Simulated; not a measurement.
# A breaking trace: 2-atom Au bridge, between Au (111) faces with pyramids, part 7 of 9

Aim: conductance and force as the electrodes are drawn apart.

The experiment to be reproduced. Chains of single gold atoms pulled in an STM with a force sensor at low temperature conduct close to 1 G0 and break at 1.5 ± 0.3 nN (Rubio-Bollinger et al., Phys. Rev. Lett. (2001), arXiv:cond-mat/0105277).

DFT PBE, plane waves, PAW; relaxation of a junction, electrodes held but for their tips (the session's first sound run).

So far. Step 10 (Relaxing the junction, displacement 1.2 Å): The largest force component on a free atom ends at 0.025 eV/Å, under the limit of 0.05. The apex atoms end 9.75 Å apart, and their nearest bridge atoms lie at 2.54 Å (Au–Au) and 2.54 Å (Au–Au). Step 12 (Relaxation of the scattering region, displacement 1.5 Å): The largest force component on a free atom ends at 0.028 eV/Å, under the limit of 0.05. The apex atoms end 10.06 Å apart, and their nearest bridge atoms lie at 2.54 Å (Au–Au) and 2.54 Å (Au–Au).

### 13. The open system, displacement 1.5 Å

This step: DFT PBE, plane waves, PAW; transmission of a junction between electrodes.

The transmission is computed for this geometry in the same way.

Contents of input.yaml:

```yaml
crystal:
  lattice:
    - [8.8246926292, 0.0, 0.0]
    - [4.4123463146, 7.6424079975, 0.0]
    - [0.0, 0.0, 30.721968648]
  atoms:
    - { symbol: Au, position: [0.722222222, 0.722222222, -3.0e-10] }
    - { symbol: Au, position: [0.722222222, 0.055555556, -3.0e-10] }
    - { symbol: Au, position: [0.722222222, 0.388888889, -3.0e-10] }
    - { symbol: Au, position: [0.055555556, 0.722222222, -3.0e-10] }
    - { symbol: Au, position: [0.055555556, 0.055555556, -3.0e-10] }
    - { symbol: Au, position: [0.055555556, 0.388888889, -3.0e-10] }
    - { symbol: Au, position: [0.388888889, 0.722222222, -3.0e-10] }
    - { symbol: Au, position: [0.388888889, 0.055555556, -3.0e-10] }
    - { symbol: Au, position: [0.388888889, 0.388888889, -3.0e-10] }
    - { symbol: Au, position: [0.833333333, 0.833333333, 0.0781778392] }
    - { symbol: Au, position: [0.833333333, 0.166666667, 0.0781778392] }
    - { symbol: Au, position: [0.833333333, 0.5, 0.0781778392] }
    - { symbol: Au, position: [0.166666667, 0.833333333, 0.0781778392] }
    - { symbol: Au, position: [0.166666667, 0.166666667, 0.0781778392] }
    - { symbol: Au, position: [0.166666667, 0.5, 0.0781778392] }
    - { symbol: Au, position: [0.5, 0.833333333, 0.0781778392] }
    - { symbol: Au, position: [0.5, 0.166666667, 0.0781778392] }
    - { symbol: Au, position: [0.5, 0.5, 0.0781778392] }
    - { symbol: Au, position: [0.944444444, 0.944444444, 0.1563556782] }
    - { symbol: Au, position: [0.944444444, 0.277777778, 0.1563556782] }
    - { symbol: Au, position: [0.944444444, 0.611111111, 0.1563556782] }
    - { symbol: Au, position: [0.277777778, 0.944444444, 0.1563556782] }
    - { symbol: Au, position: [0.277777778, 0.277777778, 0.1563556782] }
    - { symbol: Au, position: [0.277777778, 0.611111111, 0.1563556782] }
    - { symbol: Au, position: [0.611111111, 0.944444444, 0.1563556782] }
    - { symbol: Au, position: [0.611111111, 0.277777778, 0.1563556782] }
    - { symbol: Au, position: [0.611111111, 0.611111111, 0.1563556782] }
    - { symbol: Au, position: [0.3881834106, 0.3881713606, 0.2283150329] }
    - { symbol: Au, position: [0.7236141927, 0.3881975458, 0.2283198992] }
    - { symbol: Au, position: [0.3881948052, 0.7236317261, 0.2283171459] }
    - { symbol: Au, position: [0.4999564778, 0.5000036404, 0.2972027823] }
    - { symbol: Au, position: [0.4995376844, 0.5000387528, 0.3797971422] }
    - { symbol: Au, position: [0.5004623156, 0.4999612472, 0.5420250192] }
    - { symbol: Au, position: [0.5000435222, 0.4999963596, 0.6246193791] }
    - { symbol: Au, position: [0.6118165894, 0.6118286394, 0.6935071285] }
    - { symbol: Au, position: [0.2763858073, 0.6118024542, 0.6935022621] }
    - { symbol: Au, position: [0.6118051948, 0.2763682739, 0.6935050155] }
    - { symbol: Au, position: [0.388888889, 0.388888889, 0.7654664832] }
    - { symbol: Au, position: [0.388888889, 0.722222222, 0.7654664832] }
    - { symbol: Au, position: [0.388888889, 0.055555556, 0.7654664832] }
    - { symbol: Au, position: [0.722222222, 0.388888889, 0.7654664832] }
    - { symbol: Au, position: [0.722222222, 0.722222222, 0.7654664832] }
    - { symbol: Au, position: [0.722222222, 0.055555556, 0.7654664832] }
    - { symbol: Au, position: [0.055555556, 0.388888889, 0.7654664832] }
    - { symbol: Au, position: [0.055555556, 0.722222222, 0.7654664832] }
    - { symbol: Au, position: [0.055555556, 0.055555556, 0.7654664832] }
    - { symbol: Au, position: [0.5, 0.5, 0.8436443222] }
    - { symbol: Au, position: [0.5, 0.833333333, 0.8436443222] }
    - { symbol: Au, position: [0.5, 0.166666667, 0.8436443222] }
    - { symbol: Au, position: [0.833333333, 0.5, 0.8436443222] }
    - { symbol: Au, position: [0.833333333, 0.833333333, 0.8436443222] }
    - { symbol: Au, position: [0.833333333, 0.166666667, 0.8436443222] }
    - { symbol: Au, position: [0.166666667, 0.5, 0.8436443222] }
    - { symbol: Au, position: [0.166666667, 0.833333333, 0.8436443222] }
    - { symbol: Au, position: [0.166666667, 0.166666667, 0.8436443222] }
    - { symbol: Au, position: [0.611111111, 0.611111111, 0.9218221617] }
    - { symbol: Au, position: [0.611111111, 0.944444444, 0.9218221617] }
    - { symbol: Au, position: [0.611111111, 0.277777778, 0.9218221617] }
    - { symbol: Au, position: [0.944444444, 0.611111111, 0.9218221617] }
    - { symbol: Au, position: [0.944444444, 0.944444444, 0.9218221617] }
    - { symbol: Au, position: [0.944444444, 0.277777778, 0.9218221617] }
    - { symbol: Au, position: [0.277777778, 0.611111111, 0.9218221617] }
    - { symbol: Au, position: [0.277777778, 0.944444444, 0.9218221617] }
    - { symbol: Au, position: [0.277777778, 0.277777778, 0.9218221617] }
kpoints:
  mp_grid: { grid: [4, 4, 1] }
scf:
  occupations: { method: fermi_dirac, width: 0.1 }
hamiltonian:
  xc: pbe
output:
  transmission:
    leads: [[55, 0]]
    e_range: [-0.42, 0.42]
    de: 0.035
    kmesh: [4, 4]
  write_potential: true
  write_density: true
  volumetric_format: npy
```

On the command line:

```bash
dft run input.yaml --threads 16 --pin off --max-ram 61440MiB --backend cuda --events-out ev --progress --plain --runs-dir out --max-vram 78GiB
```

Numbers of over 12 decimals in the logs are rounded to 6 here.

What it wrote:

```text
[...]
Crystal: 64 atoms, lattice volume = 2071.948 Å³
Basis set: ecut = 420 eV, 40561 PW (Γ)
Bands: 730, of which v1, the nominal top of the filled ones, is band 608 counted from 1 (607 counted from 0)
Symmetry: 2 space group operations
[...]
k-points: 10 of 16
[...]
transmission: 460 of 460 steps passed
[...]
SCF converged after 9 iterations
[...]
--- Transmission ---
  basis      : 595 plane waves across, 46 finite elements along
  points     : 10, standing for a mesh of 4 x 4
  on the GPU : 10 of these points
[...]
filled         : 1.1 meV over the level at which it is neutral
    channels       : 7.687500e0 a spin
[...]
junction   : crystal 0 to crystal 0, -0.50 to 27.82 Å
    transmission   : 2.965851e-2 a spin
[...]
resistance     : 2.9008e-1 Ω µm² beyond half of each lead's own
```

Run time: 2 min. Hardware: 1 × NVIDIA GB200 with 16 threads of Arm Neoverse V2, shared host; peak memory 8.7 GiB; 15 min of CPU time.

The conductance is 0.0299 G₀. The conductance is 0.034 times that of the last run that gave one. The lead's Hamiltonian steps by 38.6 meV, which the program calls too much for a lead. The largest term of the program's error estimate is 133 %, from the k-mesh.

### 14. Relaxing the junction, displacement 1.9 Å

This step: DFT PBE, plane waves, PAW; relaxation of a junction, electrodes held but for their tips.

The electrodes are moved to a displacement of 1.9 Å, starting from the last relaxed geometry, with the added length put in thirds behind each tip atom and into one gap between the tips; the free atoms then relax.

The cell differs from the one that the last finished run ended in (c 30.722 → 31.122 Å).

Contents of input.yaml:

```yaml
crystal:
  lattice:
    - [8.8246926292, 0.0, 0.0]
    - [4.4123463146, 7.6424079975, 0.0]
    - [0.0, 0.0, 31.121968648]
  atoms:
    - { symbol: Au, position: [0.722222222, 0.722222222, 0.0] }
    - { symbol: Au, position: [0.722222222, 0.055555556, 0.0] }
    - { symbol: Au, position: [0.722222222, 0.388888889, 0.0] }
    - { symbol: Au, position: [0.055555556, 0.722222222, 0.0] }
    - { symbol: Au, position: [0.055555556, 0.055555556, 0.0] }
    - { symbol: Au, position: [0.055555556, 0.388888889, 0.0] }
    - { symbol: Au, position: [0.388888889, 0.722222222, 0.0] }
    - { symbol: Au, position: [0.388888889, 0.055555556, 0.0] }
    - { symbol: Au, position: [0.388888889, 0.388888889, 0.0] }
    - { symbol: Au, position: [0.833333333, 0.833333333, 0.077173046] }
    - { symbol: Au, position: [0.833333333, 0.166666667, 0.077173046] }
    - { symbol: Au, position: [0.833333333, 0.5, 0.077173046] }
    - { symbol: Au, position: [0.166666667, 0.833333333, 0.077173046] }
    - { symbol: Au, position: [0.166666667, 0.166666667, 0.077173046] }
    - { symbol: Au, position: [0.166666667, 0.5, 0.077173046] }
    - { symbol: Au, position: [0.5, 0.833333333, 0.077173046] }
    - { symbol: Au, position: [0.5, 0.166666667, 0.077173046] }
    - { symbol: Au, position: [0.5, 0.5, 0.077173046] }
    - { symbol: Au, position: [0.944444444, 0.944444444, 0.154346092] }
    - { symbol: Au, position: [0.944444444, 0.277777778, 0.154346092] }
    - { symbol: Au, position: [0.944444444, 0.611111111, 0.154346092] }
    - { symbol: Au, position: [0.277777778, 0.944444444, 0.154346092] }
    - { symbol: Au, position: [0.277777778, 0.277777778, 0.154346092] }
    - { symbol: Au, position: [0.277777778, 0.611111111, 0.154346092] }
    - { symbol: Au, position: [0.611111111, 0.944444444, 0.154346092] }
    - { symbol: Au, position: [0.611111111, 0.277777778, 0.154346092] }
    - { symbol: Au, position: [0.611111111, 0.611111111, 0.154346092] }
    - { symbol: Au, position: [0.388183411, 0.388171361, 0.225380578] }
    - { symbol: Au, position: [0.723614193, 0.388197546, 0.225385382] }
    - { symbol: Au, position: [0.388194805, 0.723631726, 0.225382664] }
    - { symbol: Au, position: [0.499956478, 0.50000364, 0.297667156] }
    - { symbol: Au, position: [0.499537684, 0.500038753, 0.379199959] }
    - { symbol: Au, position: [0.500462316, 0.499961247, 0.543626996] }
    - { symbol: Au, position: [0.500043522, 0.49999636, 0.625159798] }
    - { symbol: Au, position: [0.611816589, 0.611828639, 0.697446376] }
    - { symbol: Au, position: [0.276385807, 0.611802454, 0.697441573] }
    - { symbol: Au, position: [0.611805195, 0.276368274, 0.69744429] }
    - { symbol: Au, position: [0.388888889, 0.388888889, 0.768480862] }
    - { symbol: Au, position: [0.388888889, 0.722222222, 0.768480862] }
    - { symbol: Au, position: [0.388888889, 0.055555556, 0.768480862] }
    - { symbol: Au, position: [0.722222222, 0.388888889, 0.768480862] }
    - { symbol: Au, position: [0.722222222, 0.722222222, 0.768480862] }
    - { symbol: Au, position: [0.722222222, 0.055555556, 0.768480862] }
    - { symbol: Au, position: [0.055555556, 0.388888889, 0.768480862] }
    - { symbol: Au, position: [0.055555556, 0.722222222, 0.768480862] }
    - { symbol: Au, position: [0.055555556, 0.055555556, 0.768480862] }
    - { symbol: Au, position: [0.5, 0.5, 0.845653908] }
    - { symbol: Au, position: [0.5, 0.833333333, 0.845653908] }
    - { symbol: Au, position: [0.5, 0.166666667, 0.845653908] }
    - { symbol: Au, position: [0.833333333, 0.5, 0.845653908] }
    - { symbol: Au, position: [0.833333333, 0.833333333, 0.845653908] }
    - { symbol: Au, position: [0.833333333, 0.166666667, 0.845653908] }
    - { symbol: Au, position: [0.166666667, 0.5, 0.845653908] }
    - { symbol: Au, position: [0.166666667, 0.833333333, 0.845653908] }
    - { symbol: Au, position: [0.166666667, 0.166666667, 0.845653908] }
    - { symbol: Au, position: [0.611111111, 0.611111111, 0.922826955] }
    - { symbol: Au, position: [0.611111111, 0.944444444, 0.922826955] }
    - { symbol: Au, position: [0.611111111, 0.277777778, 0.922826955] }
    - { symbol: Au, position: [0.944444444, 0.611111111, 0.922826955] }
    - { symbol: Au, position: [0.944444444, 0.944444444, 0.922826955] }
    - { symbol: Au, position: [0.944444444, 0.277777778, 0.922826955] }
    - { symbol: Au, position: [0.277777778, 0.611111111, 0.922826955] }
    - { symbol: Au, position: [0.277777778, 0.944444444, 0.922826955] }
    - { symbol: Au, position: [0.277777778, 0.277777778, 0.922826955] }
kpoints:
  mp_grid: { grid: [2, 2, 1] }
scf:
  occupations: { method: fermi_dirac, width: 0.1 }
hamiltonian:
  xc: pbe
relax:
  constraints:
    - { sites: [0, 1, 2, 3, 4, 5, 6, 7, 8, 9, 10, 11, 12, 13, 14, 15, 16, 17, 18, 19, 20, 21, 22, 23, 24, 25, 26, 37, 38, 39, 40, 41, 42, 43, 44, 45, 46, 47, 48, 49, 50, 51, 52, 53, 54, 55, 56, 57, 58, 59, 60, 61, 62, 63] }
  f_tol: 0.05
  max_steps: 45
```

What it wrote:

```text
[...]
Crystal: 64 atoms, lattice volume = 2098.925 Å³
Basis set: ecut = 420 eV, 40995 PW (Γ), exchange–correlation on 120×120×432 points (8 copies of the dense FFT grid, shifted against one another)
Bands: 730, of which v1, the nominal top of the filled ones, is band 608 counted from 1 (607 counted from 0)
Symmetry: 2 space group operations
[...]
k-points: 4
[...]
- { symbol: Au, position: [0.388888889, 0.055555556, -3.281250193429286e-10] }
    - { symbol: Au, position: [0.388888889, 0.388889, -3.281250193429286e-10] }
    - { symbol: Au, position: [0.833333, 0.833333, 0.077173] }
    - { symbol: Au, position: [0.833333, 0.166667, 0.077173] }
    - { symbol: Au, position: [0.833333, 0.5, 0.077173] }
[...]
- { symbol: Au, position: [0.944444, 0.277778, 0.922827] }
    - { symbol: Au, position: [0.277777778, 0.611111, 0.922827] }
    - { symbol: Au, position: [0.277778, 0.944444, 0.922827] }
    - { symbol: Au, position: [0.277777778, 0.277778, 0.922827] }
[key lines of the parts left out:]
SCF converged after 6 iterations
```

Run time: 6.2 s. Hardware: 1 × NVIDIA GB200 with 16 threads; peak memory 1.7 GiB.

The largest force component on a free atom ends at 0.002 eV/Å, under the limit of 0.05. The apex atoms end 10.46 Å apart, and their nearest bridge atoms lie at 2.54 Å (Au–Au) and 2.54 Å (Au–Au).

[end of part 7 of 9]

[Logs are printed without paths, hosts, clocks, repeated set-up lines and the standing remarks that a program may print on its own settings, such as how far it seeks lower states.]

[Hosts, paths, dates, database ids (printed as entryN), source tags and the programs' standing remarks are cut or masked in the printed files.]
